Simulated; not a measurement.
## Angle-resolved view of the (110) face of bcc Ti (6-atom slab)

Wanted: the bands by layer, the work function or ionisation potential, and valence spectra of the (110) face of bcc Ti (6-atom slab).

Method: DFT, PBEsol, plane-wave PAW, default files, scalar-relativistic.

Report form: the programs' logs are mostly left out.

This is not the structure that Ti takes at ambient pressure and room temperature (hexagonal, No. 194); it is a model or a phase of other conditions.

## (1) The structure

Symmetry: Im-3m, No. 229, cubic system. The conventional cell has a = 3.282 Å, b = 3.282 Å, c = 3.282 Å, α = 90.00°, β = 90.00°, γ = 90.00°. Nearest to Ti lie 8 Ti at 2.84 Å.

Coordinates:

```cif
data_structure
_symmetry_space_group_name_H-M 'Im-3m'
_symmetry_Int_Tables_number 229
_cell_length_a 3.2820
_cell_length_b 3.2820
_cell_length_c 3.2820
_cell_angle_alpha 90.000
_cell_angle_beta 90.000
_cell_angle_gamma 90.000
_cell_volume 35.35
loop_
_atom_site_label
_atom_site_type_symbol
_atom_site_symmetry_multiplicity
_atom_site_Wyckoff_symbol
_atom_site_fract_x
_atom_site_fract_y
_atom_site_fract_z
_atom_site_occupancy
Ti1 Ti 2 a 0.00000 0.00000 0.00000 1
```

## (2) The crystal that the slab is cut from

The crystal itself, as given and without relaxation, is the reference for what the surface changes.

Input file input.yaml:

```yaml
crystal:
  lattice:
    - [-1.641, 1.641, 1.641]
    - [1.641, -1.641, 1.641]
    - [1.641, 1.641, -1.641]
  atoms:
    - { symbol: Ti, position: [0.0, 0.0, 0.0] }
kpoints:
  mp_grid: { grid: [10, 10, 10] }
scf:
  occupations: { method: fermi_dirac, width: 0.05 }
  n_extra_bands: 4
hamiltonian:
  xc: pbesol
  pseudopotentials: { kind: paw }
output:
  forces: true
  stress: true
```

Launch:

```bash
> dft run input.yaml --threads 4 --pin off --max-ram 8192MiB --backend cpu --events-out ev --progress --plain --runs-dir out
```

Wall time 0.37 s (4 threads of AMD EPYC 7B13 (Zen 3), shared host); peak memory 0.33 GiB.

Numbers from this step:

| Property | Result |
| --- | --- |
| free energy | -2473.7775 eV |
| energy at zero smearing | -2473.7685 eV |
| smearing term TS | 0.01802 eV |
| Fermi energy | 12.72 eV |
| symmetry operations | 48 |
| pressure | -6.701 GPa |

At this lattice the functional leaves a pressure of -6.7 GPa, which narrows the bands against the functional's own equilibrium.

The run ends at a pressure of -6.70 GPa.

## (3) Relaxing the atoms

System of this step: Ti. The cell holds 6 atoms: 6 Ti. Its edges and angles: a = 2.842 Å, b = 4.641 Å, c = 25.604 Å, α = 90.0°, β = 90.0°, γ = 144.7°. It derives from Ti. How the cell was made: stoichiometric; both faces alike. Regions: L1, 1 atom (1 Ti); L2, 1 atom (1 Ti); L3, 1 atom (1 Ti); mid, 1 atom (1 Ti); rest, 2 atoms (2 Ti). Vacuum lies along c.

Levels and vacuum steps follow bond lengths, so the atoms are relaxed first. 2 atoms are held to stand for the bulk.

Input file input.yaml:

```yaml
crystal:
  lattice:
    - [2.8422953752, 0.0, 0.0]
    - [-3.789727167, 2.6797417786, 0.0]
    - [0.0, 0.0, 25.6036222793]
  atoms:
    - { symbol: Ti, position: [0.0, 0.0, 0.726601185] }
    - { symbol: Ti, position: [0.0, 0.5, 0.635960711] }
    - { symbol: Ti, position: [0.0, 0.0, 0.545320237] }
    - { symbol: Ti, position: [0.0, 0.5, 0.454679763] }
    - { symbol: Ti, position: [0.0, 0.0, 0.364039289] }
    - { symbol: Ti, position: [0.0, 0.5, 0.273398815] }
kpoints:
  mp_grid: { grid: [18, 18, 1] }
scf:
  occupations: { method: fermi_dirac, width: 0.05 }
  n_extra_bands: 8
hamiltonian:
  xc: pbesol
  pseudopotentials: { kind: paw }
output:
  forces: true
  write_potential: true
  volumetric_format: []
relax:
  f_tol: 0.03
  max_steps: 45
  constraints: [{ sites: [2, 3] }]
```

Wall time 36 s (4 threads); peak memory 1 GiB; 2.3 min of CPU time.

Step by step:

| step | energy less that of the first step (eV) | largest force component (eV/Å) |
| --- | --- | --- |
| 1 | 0.0000 | 0.7376 |
| 2 | -0.2212 | 0.2779 |
| 3 | -0.2638 | 0.0591 |
| 4 | -0.2652 | 0.0054 |

Forces are held to the 8 operations that the run works with; a distortion that breaks them can't arise in this run.

The atoms that moved most (Å):

| atom | dx | dy | dz | length |
| --- | --- | --- | --- | --- |
| Ti6 | 0.000 | 0.000 | 0.368 | 0.368 |
| Ti1 | 0.000 | 0.000 | -0.368 | 0.368 |
| Ti2 | 0.000 | 0.000 | -0.074 | 0.074 |
| Ti5 | 0.000 | 0.000 | 0.074 | 0.074 |

Final coordinates:

```xyz
6
Lattice="2.8423 0.0000 0.0000 -3.7897 2.6797 0.0000 0.0000 0.0000 25.6036" Properties=species:S:1:pos:R:3
Ti    0.0000    0.0000   18.2352
Ti   -1.8949    1.3399   16.2085
Ti    0.0000    0.0000   13.9622
Ti   -1.8949    1.3399   11.6414
Ti    0.0000    0.0000    9.3951
Ti   -1.8949    1.3399    7.3685
```

Numbers from this step:

```
free energy               : -14840.9521 eV
energy at zero smearing   : -14840.8928 eV
smearing term TS          : 0.1185 eV
Fermi energy              : 5.011 eV
symmetry operations       : 8
work function, upper face : 4.424 eV
work function, lower face : 4.424 eV
```

The relaxation ends 44 meV an atom lower, with a largest force component of 0.0054 eV/Å on the free atoms.

## (4) Bands by layer

The main run: bands along the zone's path, each state's share in the top and middle regions, the DOS and the planar potential.

Input file input.yaml:

```yaml
crystal:
  lattice:
    - [2.8422953752, 0.0, 0.0]
    - [-3.789727167, 2.6797417786, 0.0]
    - [0.0, 0.0, 25.6036222793]
  atoms:
    - { symbol: Ti, position: [0.0, 0.0, 0.7122100943] }
    - { symbol: Ti, position: [0.0, 0.5, 0.6330554433] }
    - { symbol: Ti, position: [0.0, 0.0, 0.545320237] }
    - { symbol: Ti, position: [0.0, 0.5, 0.454679763] }
    - { symbol: Ti, position: [0.0, 0.0, 0.3669445567] }
    - { symbol: Ti, position: [0.0, 0.5, 0.2877899057] }
kpoints:
  mp_grid: { grid: [22, 22, 1] }
scf:
  occupations: { method: fermi_dirac, width: 0.05 }
  n_extra_bands: 8
hamiltonian:
  xc: pbesol
  pseudopotentials: { kind: paw }
output:
  forces: true
  write_potential: true
  volumetric_format: []
  efg: { contact_densities: true }
  dos:
    projected: true
    de: 0.05
    e_range: [-30, 12]
    method: { smearing: { sigma: 0.15, scheme: gaussian } }
  eigenstates:
    kpoints:
      - [0.5, 0.0, 0.0]
      - [0.45833333, 0.0, 0.0]
      - [0.41666667, 0.0, 0.0]
      - [0.375, 0.0, 0.0]
      - [0.33333333, 0.0, 0.0]
      - [0.29166667, 0.0, 0.0]
      # [... 32 more points ...]
      - [0.05, 0.05, 0.0]
      - [0.025, 0.025, 0.0]
    e_range: [-8.0, 4.0]
    unfold:
      supercell_matrix: [[1, 0, 0], [0, 1, 0], [0, 0, 1]]
      layers:
        axis: 3
        edges: [0.131562, 0.410812, 0.410912, 0.589087, 0.589187, 0.868437]
```

Run time: 21 s. Hardware: 4 threads; peak memory 1.2 GiB.

Numbers from this step:

```
free energy                                    : -14840.9513 eV
energy at zero smearing                        : -14840.8913 eV
smearing term TS                               : 0.1201 eV
zero of energy                                 : Fermi level
share of occupied states in no projected shell : 0.0292 of the occupied states in the window
DOS at the Fermi level                         : 14.60 states/eV/cell
work function, upper face                      : 4.423 eV
work function, lower face                      : 4.423 eV
```

A(k,E), total over k along the path and E. Zero: Fermi level.

Values in eV⁻¹, 12 rows by 16 columns, each cell a mean:
```
2.02 3.46 3.89 6.06 6.21 3.23 3.26 2.77 3.45 3.37 3.29 3.13 5.53 6.54 3.99 3.14
2.72 4.12 5.83 5.05 5.25 7.93 7.12 7.72 4.42 3.46 5.40 7.15 5.41 4.88 7.25 7.58
3.46 7.64 6.28 3.02 2.61 3.63 3.51 4.29 4.34 4.29 5.92 5.08 3.35 2.49 3.41 3.54
5.37 5.24 2.57 0.84 0.66 2.12 2.26 2.71 4.29 5.24 5.34 2.92 1.17 0.52 1.75 2.27
4.57 1.53 1.75 1.57 1.53 1.99 4.24 3.84 2.68 3.09 2.11 2.10 1.74 1.29 1.84 3.66
0.67 0.37 1.41 1.56 1.63 1.82 1.27 1.11 1.82 1.14 0.38 1.49 1.48 1.73 1.53 1.67
0.22 0.16 1.00 1.20 1.20 1.28 0.26 0.24 0.35 0.25 0.16 0.84 1.24 1.19 1.46 0.36
0.11 0.09 0.54 1.31 1.27 0.72 0.12 0.12 0.13 0.12 0.10 0.34 1.30 1.23 1.06 0.14
0.07 0.06 0.17 1.30 1.38 0.24 0.07 0.07 0.08 0.07 0.06 0.10 1.14 1.44 0.54 0.08
0.05 0.05 0.07 0.62 0.66 0.08 0.05 0.05 0.05 0.05 0.05 0.06 0.39 0.89 0.13 0.05
0.04 0.03 0.05 0.12 0.12 0.05 0.04 0.04 0.04 0.04 0.04 0.04 0.09 0.14 0.06 0.04
0.03 0.03 0.03 0.06 0.06 0.04 0.03 0.03 0.03 0.03 0.03 0.03 0.05 0.07 0.04 0.03
```
Columns: k along the path (Å⁻¹) from 0 to 7.21 (not evenly spaced); rows upwards: E (eV) from -7.7 to 1.08.

A(k,E), top over k along the path and E. Zero: Fermi level.

Ten even steps from '0' (0.01 eV⁻¹) to '9' (2.86 eV⁻¹), each cell a mean:
```
135444898413331333332237886223
223546545655444454566465456654
223576455798788543358875456997
335876666689999544467966666799
358885433443336644675564334533
258753101121113544654321001221
577332000122233455775320000222
873212100223543355544221001234
520121212224554223212222112235
100011222122112222000212222132
000011111121000110000111111210
000011111110000000000011111100
000001101110000000000011011100
000001111100000000000011111100
000000111100000000000001111000
000000121000000000000001221000
000000111000000000000000110000
000000000000000000000000000000
000000000000000000000000000000
000000000000000000000000000000
000000000000000000000000000000
000000000000000000000000000000
```
Columns: k along the path (Å⁻¹) from 0 to 7.21 (not evenly spaced); rows upwards: E (eV) from -7.7 to 1.08.

A(k,E), middle over k along the path and E. Zero: Fermi level.

Ten even steps from '0' (0.01 eV⁻¹) to '9' (3.62 eV⁻¹), each cell a mean:
```
111223565212221322221124663112
321234667643333322222345777443
232345545786456433335656446875
235666433468788543467764334577
347974111233434322566532112333
247432000121112323333320000211
555211000112122444552220000211
552211000112322234443111001113
420111111113443212212111111124
100111111112212212000211111122
000010111111000121000111111110
000011010110000000000110111100
000001101110000000000011001100
000001011100000000000010110100
000001000100000000000001001000
000000101000000000000001011000
000000111000000000000001110000
000000010000000000000000110000
000000000000000000000000000000
000000000000000000000000000000
000000000000000000000000000000
000000000000000000000000000000
```
Columns: k along the path (Å⁻¹) from 0 to 7.21 (not evenly spaced); rows upwards: E (eV) from -7.7 to 1.08.

Peaks of A(k,E) at the labelled points: for each region the eleven nearest the zero at most, each over 6 % of that point's highest, and the highest may be left out; weight and spread sum the levels within three half widths or 0.3 eV, so near peaks share levels. Peaks of the spectral function, the first 40 of 72 rows:

| point | weight on | E (eV) | A (1/eV) | weight near the peak | rms spread of levels (eV) |
| --- | --- | --- | --- | --- | --- |
| (½,0) | total | -2.02 | 7.749 | 8 | 0.254 |
| (½,0) | total | -0.54 | 4.011 | 3 | 0.159 |
| (½,0) | total | 0.36 | 2.685 | 3 | 0.362 |
| (½,0) | total | 0.6 | 2.599 | 2 | 0.154 |
| (½,0) | top | -2 | 2.884 | 2.69 | 0.224 |
| (½,0) | top | -0.52 | 1.296 | 1.061 | 0.166 |
| (½,0) | top | 0.36 | 0.759 | 0.962 | 0.374 |
| (½,0) | middle | -2.08 | 2.044 | 2.619 | 0.307 |
| (½,0) | middle | -1.6 | 2.266 | 2.518 | 0.294 |
| (½,0) | middle | -0.56 | 1.423 | 0.877 | 0.114 |
| (½,0) | middle | 0.38 | 1.166 | 0.975 | 0.154 |
| (½,0) | middle | 0.62 | 1.183 | 0.975 | 0.154 |
| Γ | total | -5.74 | 1.868 | 2 | 0.269 |
| Γ | total | -5.22 | 1.943 | 2 | 0.269 |
| Γ | total | -4.4 | 1.873 | 1 | 0 |
| Γ | total | -3.5 | 1.964 | 1 | 0 |
| Γ | total | -2.82 | 2.397 | 2 | 0.146 |
| Γ | total | -2.6 | 2.357 | 2 | 0.146 |
| Γ | total | -0.42 | 4.5 | 5 | 0.199 |
| Γ | total | -0.08 | 6.054 | 6 | 0.307 |
| Γ | total | 0.98 | 8.543 | 9 | 0.293 |
| Γ | top | -5.74 | 0.477 | 0.655 | 0.257 |
| Γ | top | -5.22 | 0.777 | 0.655 | 0.257 |
| Γ | top | -4.4 | 0.633 | 0.334 | 0 |
| Γ | top | -3.5 | 0.672 | 0.339 | 0 |
| Γ | top | -2.84 | 0.901 | 0.672 | 0.14 |
| Γ | top | -0.42 | 1.81 | 1.949 | 0.193 |
| Γ | top | -0.1 | 2.224 | 2.145 | 0.269 |
| Γ | top | 1 | 3.014 | 2.876 | 0.281 |
| Γ | middle | -5.76 | 0.918 | 0.689 | 0.22 |
| Γ | middle | -5.24 | 0.391 | 0.689 | 0.22 |
| Γ | middle | -4.4 | 0.607 | 0.331 | 0 |
| Γ | middle | -3.5 | 0.618 | 0.321 | 0 |
| Γ | middle | -2.56 | 0.955 | 0.655 | 0.12 |
| Γ | middle | -0.02 | 1.676 | 1.7 | 0.334 |
| Γ | middle | 0.74 | 3.009 | 3.135 | 0.229 |
| (0,½) | total | -2.18 | 5.318 | 6 | 0.262 |
| (0,½) | total | -1.8 | 4.43 | 4 | 0.194 |
| (0,½) | total | -0.24 | 9.098 | 8 | 0.178 |
| (0,½) | total | 0.42 | 4.905 | 4 | 0.195 |

* holds the states left over by the projection beside any projected weight of its own. The DOS by E, zero at the Fermi level; read off at these points; values in states/eV/cell:

| E (eV) | total | Ti 3d | Ti 4s | Ti 4p* |
| --- | --- | --- | --- | --- |
| -6.250 | 0 | 0 | 4.9e-6 | 0 |
| -6.000 | 0.00491 | 0 | 0.00488 | 3.4e-5 |
| -5.750 | 0.139 | 1.4e-4 | 0.138 | 0.00113 |
| -5.500 | 0.266 | 6.0e-4 | 0.263 | 0.00303 |
| -5.250 | 0.386 | 0.00247 | 0.377 | 0.00610 |
| -5.000 | 0.575 | 0.00635 | 0.558 | 0.0111 |
| -4.750 | 0.572 | 0.0103 | 0.549 | 0.0130 |
| -4.500 | 0.678 | 0.0198 | 0.641 | 0.0173 |
| -4.250 | 0.920 | 0.0434 | 0.851 | 0.0252 |
| -4.000 | 0.919 | 0.0564 | 0.836 | 0.0266 |
| -3.750 | 1.17 | 0.102 | 1.04 | 0.0360 |
| -3.500 | 1.18 | 0.154 | 0.986 | 0.0357 |
| -3.250 | 1.66 | 0.282 | 1.33 | 0.0507 |
| -3.000 | 1.79 | 0.418 | 1.32 | 0.0539 |
| -2.750 | 2.46 | 0.834 | 1.56 | 0.0676 |
| -2.500 | 3.68 | 1.85 | 1.75 | 0.0813 |
| -2.250 | 5.05 | 3.06 | 1.89 | 0.107 |
| -2.000 | 6.37 | 4.60 | 1.63 | 0.144 |
| -1.750 | 8.61 | 6.89 | 1.49 | 0.235 |
| -1.675 | 8.93 | 7.28 | 1.39 | 0.253 |
| -1.500 | 7.41 | 6.23 | 0.944 | 0.236 |
| -1.250 | 5.37 | 4.71 | 0.442 | 0.212 |
| -1.000 | 4.18 | 3.80 | 0.198 | 0.184 |
| -0.750 | 8.38 | 7.72 | 0.264 | 0.394 |
| -0.500 | 12.4 | 11.5 | 0.326 | 0.559 |
| -0.250 | 14.4 | 13.0 | 0.697 | 0.706 |
| -0.175 | 14.9 | 13.2 | 0.876 | 0.778 |
| 0.000 | 14.6 | 12.6 | 1.02 | 0.958 |
| 0.125 | 14.1 | 12.1 | 0.972 | 1.03 |
| 0.250 | 12.7 | 10.8 | 0.868 | 1.00 |
| 0.500 | 10.5 | 8.97 | 0.653 | 0.836 |
| 0.750 | 8.29 | 7.16 | 0.433 | 0.697 |

This run's widths, added to any smearing of the DOS itself: Gaussian 0.15 eV, Lorentzian 0.2 eV plus 0.05 an eV of depth. The intensity by binding energy, zero at the Fermi level; values in % of the maximum within 13 eV:

| binding energy (eV) | 21.2 eV | 100 eV | 150 eV | 1486.7 eV | 8047.8 eV |
| --- | --- | --- | --- | --- | --- |
| -1.0 | 2.34 | 2.33 | 2.34 | 2.65 | 2.04 |
| -0.5 | 6.06 | 6.10 | 6.09 | 6.47 | 4.20 |
| 0.0 | 61.0 | 63.1 | 62.5 | 61.6 | 34.2 |
| 0.5 | 89.6 | 85.9 | 87.0 | 89.3 | 36.1 |
| 1.0 | 47.3 | 46.6 | 46.9 | 49.2 | 28.4 |
| 1.5 | 51.5 | 49.2 | 50.2 | 65.2 | 63.3 |
| 2.0 | 39.1 | 36.5 | 37.7 | 65.1 | 94.2 |
| 2.5 | 17.7 | 16.1 | 17.0 | 47.4 | 96.1 |
| 3.0 | 6.87 | 6.56 | 7.02 | 31.6 | 77.4 |
| 3.5 | 3.34 | 3.31 | 3.61 | 23.4 | 62.2 |
| 4.0 | 1.83 | 1.86 | 2.08 | 18.1 | 50.3 |
| 4.5 | 1.11 | 1.14 | 1.30 | 13.4 | 38.3 |
| 5.0 | 0.721 | 0.738 | 0.849 | 9.74 | 28.3 |
| 5.5 | 0.483 | 0.481 | 0.540 | 5.51 | 16.2 |
| 6.0 | 0.341 | 0.333 | 0.358 | 2.18 | 5.96 |
| 6.5 | 0.264 | 0.256 | 0.269 | 1.06 | 2.59 |
| 7.0 | 0.215 | 0.208 | 0.217 | 0.704 | 1.60 |
| 7.5 | 0.179 | 0.173 | 0.180 | 0.522 | 1.13 |

Maxima picked by a test of local sharpness, so broad peaks and shoulders can be missing; peaks within 0.45 eV of a curve's cut are left out. Valence peaks, by row:

| photon energy (eV) | binding energy (eV) | height (% of the maximum within 13 eV) | main shell | its share (%) |
| --- | --- | --- | --- | --- |
| 21.2 | 1.6 | 53.06 | Ti 3d | 99.25 |
| 21.2 | 0.25 | 100 | Ti 3d | 99.68 |
| 100 | 1.6 | 50.5 | Ti 3d | 98.74 |
| 100 | 0.25 | 100 | Ti 3d | 99.51 |
| 150 | 1.6 | 51.61 | Ti 3d | 98.14 |
| 150 | 0.25 | 100 | Ti 3d | 99.24 |
| 1487 | 1.7 | 71.99 | Ti 3d | 63.25 |
| 1487 | 0.25 | 100 | Ti 3d | 84.69 |
| 8048 | 2.3 | 100 | Ti 4s | 96.85 |
| 8048 | 0.2 | 49.48 | Ti 4s | 75.54 |

The planar mean, electrostatic potential oscillates, so the rows of the table below give means over windows of 2.2 Å about each position, cut where the curve ends. Its maxima inside the range that stand out by 2 % of the span (Å: eV): 8.4: -2.05, 10.5: -0.624, 12.8: -0.170, 15.1: -0.624, 17.2: -2.05. Its minima: 7.4: -12.3, 9.4: -12.0, 11.7: -12.2, 13.9: -12.2, 16.2: -12.0, 18.2: -12.3.

From the Fermi level. Table of planar mean, electrostatic potential by z; means over each step:

| z (Å) | planar mean, electrostatic potential (eV) |
| --- | --- |
| 1.10 | 4.42 |
| 3.30 | 4.41 |
| 5.50 | 2.54 |
| 7.70 | -7.51 |
| 9.90 | -6.61 |
| 12.10 | -6.46 |
| 14.30 | -6.72 |
| 16.50 | -7.19 |
| 18.70 | -6.09 |
| 20.90 | 4.06 |
| 23.10 | 4.42 |
| 25.30 | 4.42 |

(Continued in part 2 of 2.)

[Logs are printed without paths, hosts, clocks, repeated set-up lines and the standing remarks that a program may print on its own settings, such as how far it seeks lower states.]

[Hosts, paths, dates, database ids (printed as entryN), source tags and the programs' standing remarks are cut or masked in the printed files.]

[Maps of the electrostatic potential energy from the program leave out the sawtooth potential of an applied field or a dipole correction, so their vacuum need not be flat; work functions include it.]
